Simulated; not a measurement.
**Charge state 0 of Si_i (6-fold void) in Si3N4 (P6_3/m)**

How does the lattice of Si3N4 (P6_3/m) respond to Si_i (6-fold void) at charge 0, and which states lie at the filling edge? The model is a cell of 126 host atoms with 1 Si put in.

Main program and level: unnamed code; plane-wave PAW DFT, PBEsol; relaxation and single points of a defect supercell.

## 1. Starting point

The cell holds 127 atoms: 55 Si and 72 N. Cell: a = 13.206 Å, b = 13.206 Å, c = 8.731 Å, α = 90.0°, β = 90.0°, γ = 120.0°. It derives from Si3N4 (space group P6_3/m). Nearest the centre at fractional (0.000, 1.000, 0.667): Si127 at 0.00 Å, N117 at 2.52 Å, N121 at 2.52 Å, N112 at 2.52 Å, N76 at 2.52 Å, N69 at 2.52 Å, N84 at 2.52 Å, Si102 at 2.79 Å.

Known beforehand: the electronic dielectric constant, (4.29, 4.29, 4.37), and the static one, (8.29, 8.29, 8.25), from a response run on this crystal (DFPT, PBEsol) at that run's own cell.

The cell's shortest repeat is 8.7 Å.

The run is spin-polarised, with the moment locked to 2 μB.

## 2. Relaxing the atoms, PBEsol

Random displacements of about 0.05 Å break the site symmetry at the start, so that the relaxation can reach a distorted minimum if there is one. Forces are taken at one point at (¼, ¼, ¼). The moment is locked at 2 μB to get this spin state; other moments, where tried, are runs of their own.

q0_M2.relax/input.yaml reads:

```yaml
crystal:
  lattice:
    - [11.43668588, 6.60297367, 0.0]
    - [-11.43668588, 6.60297367, 0.0]
    - [0.0, 0.0, 8.73076733]
  atoms:
    - { symbol: Si, position: [0.01950046, 0.80655545, 0.25] }
    - { symbol: Si, position: [0.3528338, 0.47322211, 0.25] }
    - { symbol: Si, position: [0.68616713, 0.13988878, 0.25] }
    - { symbol: Si, position: [0.21294502, 0.01950046, 0.08333333] }
    - { symbol: Si, position: [0.54627835, 0.68616713, 0.08333333] }
    - { symbol: Si, position: [0.87961168, 0.3528338, 0.08333333] }
    - { symbol: Si, position: [0.13988878, 0.45372165, 0.08333333] }
    - { symbol: Si, position: [0.47322211, 0.12038832, 0.08333333] }
    - { symbol: Si, position: [0.80655545, 0.78705498, 0.08333333] }
    - { symbol: Si, position: [0.19344455, 0.21294502, 0.25] }
    - { symbol: Si, position: [0.52677789, 0.87961168, 0.25] }
    - { symbol: Si, position: [0.86011122, 0.54627835, 0.25] }
    - { symbol: Si, position: [0.12038832, 0.6471662, 0.25] }
    - { symbol: Si, position: [0.45372165, 0.31383287, 0.25] }
    - { symbol: Si, position: [0.78705498, 0.98049954, 0.25] }
    - { symbol: Si, position: [0.31383287, 0.86011122, 0.08333333] }
    - { symbol: Si, position: [0.6471662, 0.52677789, 0.08333333] }
    - { symbol: Si, position: [0.98049954, 0.19344455, 0.08333333] }
    - { symbol: "N", position: [0.0, 0.66666667, 0.25] }
    - { symbol: "N", position: [0.33333333, 0.33333333, 0.25] }
    - { symbol: "N", position: [0.66666667, 0.0, 0.25] }
    - { symbol: "N", position: [0.0, 0.33333333, 0.08333333] }
    - { symbol: "N", position: [0.33333333, 0.0, 0.08333333] }
    - { symbol: "N", position: [0.66666667, 0.66666667, 0.08333333] }
    - { symbol: "N", position: [0.21345843, 0.45653274, 0.25] }
    - { symbol: "N", position: [0.54679176, 0.12319941, 0.25] }
    - { symbol: "N", position: [0.8801251, 0.78986608, 0.25] }
    - { symbol: "N", position: [0.09025902, 0.8801251, 0.08333333] }
    - { symbol: "N", position: [0.42359235, 0.54679176, 0.08333333] }
    - { symbol: "N", position: [0.75692569, 0.21345843, 0.08333333] }
    - { symbol: "N", position: [0.12319941, 0.57640765, 0.08333333] }
    - { symbol: "N", position: [0.45653274, 0.24307431, 0.08333333] }
    - { symbol: "N", position: [0.78986608, 0.90974098, 0.08333333] }
    - { symbol: "N", position: [0.21013392, 0.09025902, 0.25] }
    - { symbol: "N", position: [0.54346726, 0.75692569, 0.25] }
    - { symbol: "N", position: [0.87680059, 0.42359235, 0.25] }
    - { symbol: "N", position: [0.1198749, 0.21013392, 0.08333333] }
    - { symbol: "N", position: [0.45320824, 0.87680059, 0.08333333] }
    - { symbol: "N", position: [0.78654157, 0.54346726, 0.08333333] }
    - { symbol: "N", position: [0.24307431, 0.78654157, 0.25] }
    - { symbol: "N", position: [0.57640765, 0.45320824, 0.25] }
    - { symbol: "N", position: [0.90974098, 0.1198749, 0.25] }
    - { symbol: Si, position: [0.01950046, 0.80655545, 0.58333333] }
    - { symbol: Si, position: [0.3528338, 0.47322211, 0.58333333] }
    - { symbol: Si, position: [0.68616713, 0.13988878, 0.58333333] }
    - { symbol: Si, position: [0.21294502, 0.01950046, 0.41666667] }
    - { symbol: Si, position: [0.54627835, 0.68616713, 0.41666667] }
    - { symbol: Si, position: [0.87961168, 0.3528338, 0.41666667] }
    - { symbol: Si, position: [0.13988878, 0.45372165, 0.41666667] }
    - { symbol: Si, position: [0.47322211, 0.12038832, 0.41666667] }
    - { symbol: Si, position: [0.80655545, 0.78705498, 0.41666667] }
    - { symbol: Si, position: [0.19344455, 0.21294502, 0.58333333] }
    - { symbol: Si, position: [0.52677789, 0.87961168, 0.58333333] }
    - { symbol: Si, position: [0.86011122, 0.54627835, 0.58333333] }
    - { symbol: Si, position: [0.12038832, 0.6471662, 0.58333333] }
    - { symbol: Si, position: [0.45372165, 0.31383287, 0.58333333] }
    - { symbol: Si, position: [0.78705498, 0.98049954, 0.58333333] }
    - { symbol: Si, position: [0.31383287, 0.86011122, 0.41666667] }
    - { symbol: Si, position: [0.6471662, 0.52677789, 0.41666667] }
    - { symbol: Si, position: [0.98049954, 0.19344455, 0.41666667] }
    - { symbol: "N", position: [0.0, 0.66666667, 0.58333333] }
    - { symbol: "N", position: [0.33333333, 0.33333333, 0.58333333] }
    - { symbol: "N", position: [0.66666667, 0.0, 0.58333333] }
    - { symbol: "N", position: [0.0, 0.33333333, 0.41666667] }
    - { symbol: "N", position: [0.33333333, 0.0, 0.41666667] }
    - { symbol: "N", position: [0.66666667, 0.66666667, 0.41666667] }
    - { symbol: "N", position: [0.21345843, 0.45653274, 0.58333333] }
    - { symbol: "N", position: [0.54679176, 0.12319941, 0.58333333] }
    - { symbol: "N", position: [0.8801251, 0.78986608, 0.58333333] }
    - { symbol: "N", position: [0.09025902, 0.8801251, 0.41666667] }
    - { symbol: "N", position: [0.42359235, 0.54679176, 0.41666667] }
    - { symbol: "N", position: [0.75692569, 0.21345843, 0.41666667] }
    - { symbol: "N", position: [0.12319941, 0.57640765, 0.41666667] }
    - { symbol: "N", position: [0.45653274, 0.24307431, 0.41666667] }
    - { symbol: "N", position: [0.78986608, 0.90974098, 0.41666667] }
    - { symbol: "N", position: [0.21013392, 0.09025902, 0.58333333] }
    - { symbol: "N", position: [0.54346726, 0.75692569, 0.58333333] }
    - { symbol: "N", position: [0.87680059, 0.42359235, 0.58333333] }
    - { symbol: "N", position: [0.1198749, 0.21013392, 0.41666667] }
    - { symbol: "N", position: [0.45320824, 0.87680059, 0.41666667] }
    - { symbol: "N", position: [0.78654157, 0.54346726, 0.41666667] }
    - { symbol: "N", position: [0.24307431, 0.78654157, 0.58333333] }
    - { symbol: "N", position: [0.57640765, 0.45320824, 0.58333333] }
    - { symbol: "N", position: [0.90974098, 0.1198749, 0.58333333] }
    - { symbol: Si, position: [0.01950046, 0.80655545, 0.91666667] }
    - { symbol: Si, position: [0.3528338, 0.47322211, 0.91666667] }
    - { symbol: Si, position: [0.68616713, 0.13988878, 0.91666667] }
    - { symbol: Si, position: [0.21294502, 0.01950046, 0.75] }
    - { symbol: Si, position: [0.54627835, 0.68616713, 0.75] }
    - { symbol: Si, position: [0.87961168, 0.3528338, 0.75] }
    - { symbol: Si, position: [0.13988878, 0.45372165, 0.75] }
    - { symbol: Si, position: [0.47322211, 0.12038832, 0.75] }
    - { symbol: Si, position: [0.80655545, 0.78705498, 0.75] }
    - { symbol: Si, position: [0.19344455, 0.21294502, 0.91666667] }
    - { symbol: Si, position: [0.52677789, 0.87961168, 0.91666667] }
    - { symbol: Si, position: [0.86011122, 0.54627835, 0.91666667] }
    - { symbol: Si, position: [0.12038832, 0.6471662, 0.91666667] }
    - { symbol: Si, position: [0.45372165, 0.31383287, 0.91666667] }
    - { symbol: Si, position: [0.78705498, 0.98049954, 0.91666667] }
    - { symbol: Si, position: [0.31383287, 0.86011122, 0.75] }
    - { symbol: Si, position: [0.6471662, 0.52677789, 0.75] }
    - { symbol: Si, position: [0.98049954, 0.19344455, 0.75] }
    - { symbol: "N", position: [0.0, 0.66666667, 0.91666667] }
    - { symbol: "N", position: [0.33333333, 0.33333333, 0.91666667] }
    - { symbol: "N", position: [0.66666667, 0.0, 0.91666667] }
    - { symbol: "N", position: [0.0, 0.33333333, 0.75] }
    - { symbol: "N", position: [0.33333333, 0.0, 0.75] }
    - { symbol: "N", position: [0.66666667, 0.66666667, 0.75] }
    - { symbol: "N", position: [0.21345843, 0.45653274, 0.91666667] }
    - { symbol: "N", position: [0.54679176, 0.12319941, 0.91666667] }
    - { symbol: "N", position: [0.8801251, 0.78986608, 0.91666667] }
    - { symbol: "N", position: [0.09025902, 0.8801251, 0.75] }
    - { symbol: "N", position: [0.42359235, 0.54679176, 0.75] }
    - { symbol: "N", position: [0.75692569, 0.21345843, 0.75] }
    - { symbol: "N", position: [0.12319941, 0.57640765, 0.75] }
    - { symbol: "N", position: [0.45653274, 0.24307431, 0.75] }
    - { symbol: "N", position: [0.78986608, 0.90974098, 0.75] }
    - { symbol: "N", position: [0.21013392, 0.09025902, 0.91666667] }
    - { symbol: "N", position: [0.54346726, 0.75692569, 0.91666667] }
    - { symbol: "N", position: [0.87680059, 0.42359235, 0.91666667] }
    - { symbol: "N", position: [0.1198749, 0.21013392, 0.75] }
    - { symbol: "N", position: [0.45320824, 0.87680059, 0.75] }
    - { symbol: "N", position: [0.78654157, 0.54346726, 0.75] }
    - { symbol: "N", position: [0.24307431, 0.78654157, 0.91666667] }
    - { symbol: "N", position: [0.57640765, 0.45320824, 0.91666667] }
    - { symbol: "N", position: [0.90974098, 0.1198749, 0.91666667] }
    - { symbol: Si, position: [0.0, 1.0, 0.666667] }
  host:
    repeats: [1, 1, 3]
    atoms:
      - { symbol: Si, position: [0.01950046, 0.80655545, 0.75] }
      - { symbol: Si, position: [0.3528338, 0.47322211, 0.75] }
      # ... 40 more atoms of the perfect host
basis:
  ecutwfc: 420
  xc_grid: 2
hamiltonian:
  xc: pbesol
  pseudopotentials: { kind: paw, paw: { folder: soft_1 }, xc_functional: pbe }
kpoints:
  mp_grid: { grid: [1, 1, 1], shift: [0.25, 0.25, 0.25] }
magnetization:
  spin_polarized: true
  initial_magnetization: 2
  spin_locking: { lock_magnetization: hard }
scf:
  occupations: { method: fixed }
  max_iter: 80
output:
  forces: true
  charged_corrections:
    epsilon: [4.29, 4.29, 4.37]
    static_epsilon: [8.29, 8.29, 8.25]
    defect_position: [0.0, 1.0, 0.666667]
relax:
  f_tol: 0.02
  max_steps: 80
  random_displacement: { amplitude: 0.05, seed: 1161 }
checkpoint:
  write: "../q0_M2.relax.run"
  compress: false
  write_wavefunctions: true
  write_every: 100000
```

Started as:

```sh
dft run input.yaml --threads 4 --pin off --max-ram 15073MiB --backend cpu --events-out ev --progress --plain --runs-dir out
```

Numbers of over 12 decimals in the logs are rounded to 6 here.

The log of the run:

```text
[... repeated set-up lines and file paths are left out, and long positions are rounded to six places ...]
Engine: dft, aarch64-unknown-linux-gnu
Pseudopotentials: kind: paw
Pseudopotential: Si, paw, valence charge 4, recommended cutoff 420 eV (normal), soft_1/Si.paw
Pseudopotential: N, paw, valence charge 5, recommended cutoff 420 eV (normal), soft_1/N.paw
Functional definition: PBEsol
  exchange = pbesol_x
  correlation = pbesol_c
Crystal: 127 atoms, lattice volume = 1318.628 Å³
Basis set: ecut = 420 eV, 25805 PW (Γ), exchange–correlation on 180×180×120 points (8 copies of the dense FFT grid, shifted against one another)
Bands: 418, of which v1, the nominal top of the filled ones, is band 290 counted from 1 (289 counted from 0)
Symmetry: 1 space group operations
k-points: 1
Non-local potential: Si, projectors of the file, l = 0: 2, l = 1: 2, l = 2: 1
Non-local potential: N, projectors of the file, l = 0: 2, l = 1: 2, l = 2: 1
PAW form: soft (Blöchl's): semilocal exchange-correlation on the pseudo side does not see the compensation charge
PAW frozen core: Si, regenerated for the run's functional, and the local potential with it (the file was generated under x = pbe(κ = 0.804, μ = 0.219515), c = pbe(β = 0.066725))
PAW frozen core: N, regenerated for the run's functional, and the local potential with it (the file was generated under x = pbe(κ = 0.804, μ = 0.219515), c = pbe(β = 0.066725))
PAW one-centre angular grid: Si, 110 points (default); XC on 64 Gauss nodes
PAW one-centre angular grid: N, 110 points (default); XC on 64 Gauss nodes
Initial density: superposition of atomic densities (chi_scale 0.1, normalization cell, long waves kept (reshape's long-wave potential 0.22 eV rms))
Starting moments: Σ|m| = 2 μB on 127 of 127 sites
Initial wavefunctions: pseudopotential atomic-orbital guess
Functional: x = pbesol(κ = 0.804, μ = 0.123457), c = pbesol(β = 0.046)
SCF iter   1: F=—  HF=-61669.106459 eV  |F-HF|=—  |Δ(HF+E_count)|=         —  Δρ=7.40e-2 (↑7.35e-2 ↓7.40e-2)  dr2=3.00e2  dr2_m=2.56e-1  M=2.000 μB ∫|m|=2.038 μB  β_m=0.30  ethr=3.10e-3  ⟨swp⟩=6.0  Hψ=3334  notcnv=0  defer=247
preconditioner: auto → Resta (q_TF=auto, 2.379 Å⁻¹)  ε∞=3.6  [insulator: Δε(μ)=0.184 eV  Ē_g=15.294 eV  n_scr=282 (ndim 8)  ℏωp=24.6 eV  f_vac=0.008  ε∞_Penn≈3.6]
spin=Collinear: Resta preconditioning applied to the charge; magnetization (m = ρ↑ − ρ↓) channel mixes plain (no charge-response kernel on spin).
SCF iter   2: F=—  HF=-61596.724251 eV  |F-HF|=—  |Δ(HF+E_count)|=    7.24e1  Δρ=3.79e-2 (↑3.76e-2 ↓3.79e-2)  dr2=7.64e1  dr2_m=1.23e-1  M=2.000 μB ∫|m|=2.020 μB  β_m=0.44  ethr=3.10e-3  ⟨swp⟩=3.0  Hψ=1451  notcnv=0  defer=248
SCF iter   3: F=—  HF=-61575.219969 eV  |F-HF|=—  |Δ(HF+E_count)|=    2.15e1  Δρ=1.39e-2 (↑1.39e-2 ↓1.38e-2)  dr2=5.28e0  dr2_m=1.58e-2  M=2.000 μB ∫|m|=2.300 μB  β_m=0.69  ethr=3.10e-3  ⟨swp⟩=3.0  Hψ=1316  notcnv=0  defer=249
SCF iter   4: F=—  HF=-61574.377315 eV  |F-HF|=—  |Δ(HF+E_count)|=   8.43e-1  Δρ=1.72e-3 (↑1.41e-3 ↓1.72e-3)  dr2=1.06e-1  dr2_m=1.64e-3  M=2.000 μB ∫|m|=2.140 μB  β_m=0.75  ethr=9.11e-4  ⟨swp⟩=3.5  Hψ=1239  notcnv=0  defer=251
SCF iter   5: F=—  HF=-61574.407087 eV  |F-HF|=—  |Δ(HF+E_count)|=   2.98e-2  Δρ=6.50e-4 (↑6.31e-4 ↓6.50e-4)  dr2=2.25e-2  dr2_m=3.55e-4  M=2.000 μB ∫|m|=2.073 μB  β_m=0.82  ethr=1.83e-5  ⟨swp⟩=3.0  Hψ=1138  notcnv=0  defer=252
SCF iter   6: F=—  HF=-61574.417645 eV  |F-HF|=—  |Δ(HF+E_count)|=   1.06e-2  Δρ=3.44e-4 (↑3.44e-4 ↓3.34e-4)  dr2=6.68e-3  dr2_m=3.32e-5  M=2.000 μB ∫|m|=2.042 μB  β_m=0.78  ethr=3.88e-6  ⟨swp⟩=3.0  Hψ=1141  notcnv=0  defer=252
SCF iter   7: F=—  HF=-61574.419453 eV  |F-HF|=—  |Δ(HF+E_count)|=   1.81e-3  Δρ=8.25e-5 (↑8.25e-5 ↓7.37e-5)  dr2=4.61e-4  dr2_m=4.42e-6  M=2.000 μB ∫|m|=2.035 μB  β_m=0.89  ethr=1.15e-6  ⟨swp⟩=2.0  Hψ=1202  notcnv=0  defer=252
[...]
relax step  12: F+E_penalty+E_count = -61579.78154651 eV  Δ(F+E_penalty+E_count) = -3.795e-3 eV  max|allowed force component| = 2.030e-1 eV/Å  Δτ_max = 0.0461 Å  (5 SCF iters, dr2 threshold 7.57e-5 eV, accepted)
relax step  14: F+E_penalty+E_count = -61579.78928134 eV  Δ(F+E_penalty+E_count) = -1.428e-3 eV  max|allowed force component| = 5.328e-2 eV/Å  Δτ_max = 0.0154 Å  (5 SCF iters, dr2 threshold 2.36e-6 eV, accepted)
relax step  16: F+E_penalty+E_count = -61579.78970777 eV  Δ(F+E_penalty+E_count) = -7.242e-8 eV  max|allowed force component| = 1.493e-2 eV/Å  Δτ_max = 0.0000 Å  (2 SCF iters, accepted)
NSCF: frozen V_eff on 1 k-points
[...]
SCF converged after 2 iterations
Magnetization: 2.0000 μB (291.0000 up, 289.0000 down)
Absolute magnetization: 2.0585 μB (∫|ρ↑−ρ↓|, with the PAW one-centre terms)
Spin contamination: 0.0055 ħ² per cell (⟨S²⟩ above its minimum at these occupations)
Per-site moments (μB) at R_I (Å): [(0.000212285, 0.714823), (0.000152202, 0.714424), (0.000107545, 0.714038), [... 124 left out ...]
Free energy (F): -61579.789708 eV
Harris-Foulkes:  -61579.789708 eV  (|F-HF|=4.80e-10)
Internal energy: -61579.789708 eV  (E = F + TS)
E sigma→0 (E₀):  -61579.789708 eV
Fermi energy:    10.711110 (↑ 10.711110, ↓ 8.442356) eV
--- Per-component energies (eV) ---
  E_band       = 586.111339
  E_kinetic    = 11998.153695
  E_local      = -17945.507689  (includes V_loc(G=0)·N_el)
  E_nonlocal   = 3696.291855
  E_hartree    = 6309.906075
  E_xc         = -7433.517799
  E_vxc        = -8184.199753  (∫ρ·V_xc dr)
  E_paw        = -36291.644341  (= ΣΔE_a)
  E_vpaw       = -1598.504274  (= ΣTr[D̂ρ^β])
  E_aug_tail   = 0.064547  (compensation charges beyond the density's cutoff)
  E_ewald      = -21917.295004
  E_core_change = 3.758953  (= ΣΔE_core)
  E_smearing   = -0.000000  (= −TS)
  E_closure    = -0.000000  (closes the sum)
  Σ components = -61579.789708   (vs F -61579.789708, Δ=0.00e0)
--- Forces (eV/Å), atoms counted from 1 ---
  atom   1  Si     0.00067926     0.00162885     0.00122573
  atom   2  Si     0.00001091    -0.00360664    -0.00096595
  [... 66 atoms left out ...]
  atom  69  N      0.00059002    -0.00460123    -0.00086463
  [... 6 atoms left out ...]
  atom  76  N      0.00341411    -0.00017216    -0.00458310
  [... 7 atoms left out ...]
  atom  84  N     -0.00437083    -0.00373218     0.00249230
  [... 3 atoms left out ...]
  atom  88  Si    -0.00452750     0.00016860     0.00046943
  [... 4 atoms left out ...]
  atom  93  Si     0.00317929     0.00204870    -0.00163599
  [... 8 atoms left out ...]
  atom 102  Si     0.00059748    -0.00091195    -0.00118253
  [... 9 atoms left out ...]
  atom 112  N      0.00112003     0.00015164     0.00014712
  [... 4 atoms left out ...]
  atom 117  N     -0.00013822    -0.00064770     0.00382230
  [... 3 atoms left out ...]
  atom 121  N      0.00516079     0.00570260     0.01090369
  [... 5 atoms left out ...]
  atom 127  Si    -0.00411524    -0.00176839    -0.00073098
  max |Σ_I F_I| component: 1.06e-4 eV/Å
--- Band table (eV) ---
  k-point 0 ↑: bands = ["-9.7316", "-9.5643", "-9.5151", "-9.1040", [... 410 left out ...] "17.2838", "17.3180", "17.3361", "17.3598"]
  k-point 0 ↓: bands = ["-9.7149", "-9.5523", "-9.5061", "-9.0844", [... 410 left out ...] "17.2981", "17.3334", "17.3488", "17.3737"]
--- Relaxed structure (16 steps of the walk, 15 accepted, 0 SCFs on fresh bases) ---
  F+E_penalty+E_count = -61579.78970777 eV   max|allowed force component| = 1.493e-2 eV/Å
  atoms:
    - { symbol: Si, position: [0.020181, 0.807519, 0.250382] }
    - { symbol: Si, position: [0.353484, 0.474006, 0.249834] }
    [... 66 atoms left out ...]
    - { symbol: N, position: [0.875124, 0.778236, 0.583273] }
    [... 6 atoms left out ...]
    - { symbol: N, position: [0.227394, 0.097884, 0.583306] }
    [... 7 atoms left out ...]
    - { symbol: N, position: [0.913051, 0.117024, 0.583357] }
    [... 3 atoms left out ...]
    - { symbol: Si, position: [0.216238, 0.020739, 0.750244] }
    [... 4 atoms left out ...]
    - { symbol: Si, position: [0.804972, 0.784421, 0.749960] }
    [... 8 atoms left out ...]
    - { symbol: Si, position: [0.982700, 0.196729, 0.754187] }
    [... 9 atoms left out ...]
    - { symbol: N, position: [0.092714, 0.879952, 0.748739] }
    [... 4 atoms left out ...]
    - { symbol: N, position: [0.781540, 0.904344, 0.750583] }
    [... 3 atoms left out ...]
    - { symbol: N, position: [0.126365, 0.224870, 0.754646] }
    [... 5 atoms left out ...]
    - { symbol: Si, position: [0.000172, 1.019152, 0.583706] }
```

Wall time 13 min (4 threads of Arm Neoverse V2, shared host); peak memory 5.6 GiB; 50 min of CPU time.

Step by step:

```tsv
step	energy less that of the first step (eV)	largest force component (eV/Å)
1	0.0000	3.3656
2	-3.3092	2.0394
3	-5.1050	0.3830
4	-5.2320	0.2723
5	-5.2700	0.6500
6	-5.2944	0.1794
7	-5.3012	0.2905
8	-5.3160	0.2008
9	-5.2545	1.3200
10	-5.3482	0.1695
11	-5.3575	0.3260
12	-5.3613	0.2030
13	-5.3676	0.0993
14	-5.3691	0.0533
15	-5.3695	0.0149
16	-5.3695	0.0149
```

Relaxation step 9 was tried and not accepted.

The atoms that moved most (Å, from the sites as typed, ahead of the random displacement, the mean shift of all atoms taken out):

```tsv
atom	dx	dy	dz	length
Si127	-0.216	0.123	-0.718	0.760
N76	0.112	0.160	0.006	0.195
N121	-0.093	0.136	0.046	0.171
N79	-0.092	0.135	-0.034	0.167
N69	0.077	-0.114	0.005	0.138
N117	-0.032	-0.095	0.011	0.101
N75	-0.032	-0.094	0.001	0.100
Si57	-0.016	-0.079	0.006	0.081
```

The largest force component ends at 0.0149 eV/Å, within the tolerance of 0.02 eV/Å. The energy fell by 5.37 eV, counted from the randomly displaced start.

Neighbours of Si127 at the end:

```tsv
atom	distance (Å)
N84	2.117
Si52	2.518
N76	2.639
Si57	2.659
N69	2.756
N121	2.803
N79	2.805
Si102	2.883
Si60	2.885
N117	2.895
N75	2.898
```

Among the atoms that came to bonding distance: Si52–Si127 2.52 Å (from 2.79).

(Continued in part 2 of 2.)

[Logs are printed without paths, hosts, clocks, repeated set-up lines and the standing remarks that a program may print on its own settings, such as how far it seeks lower states.]

[Hosts, paths, dates, database ids (printed as entryN), source tags and the programs' standing remarks are cut or masked in the printed files.]

[A defect's name tells the site on which it was built; relaxed atoms can leave that site.]

[For some hosts the program warned that the k-mesh of the response run may be too coarse for force constants and the static dielectric constant; such warnings are not shown here.]
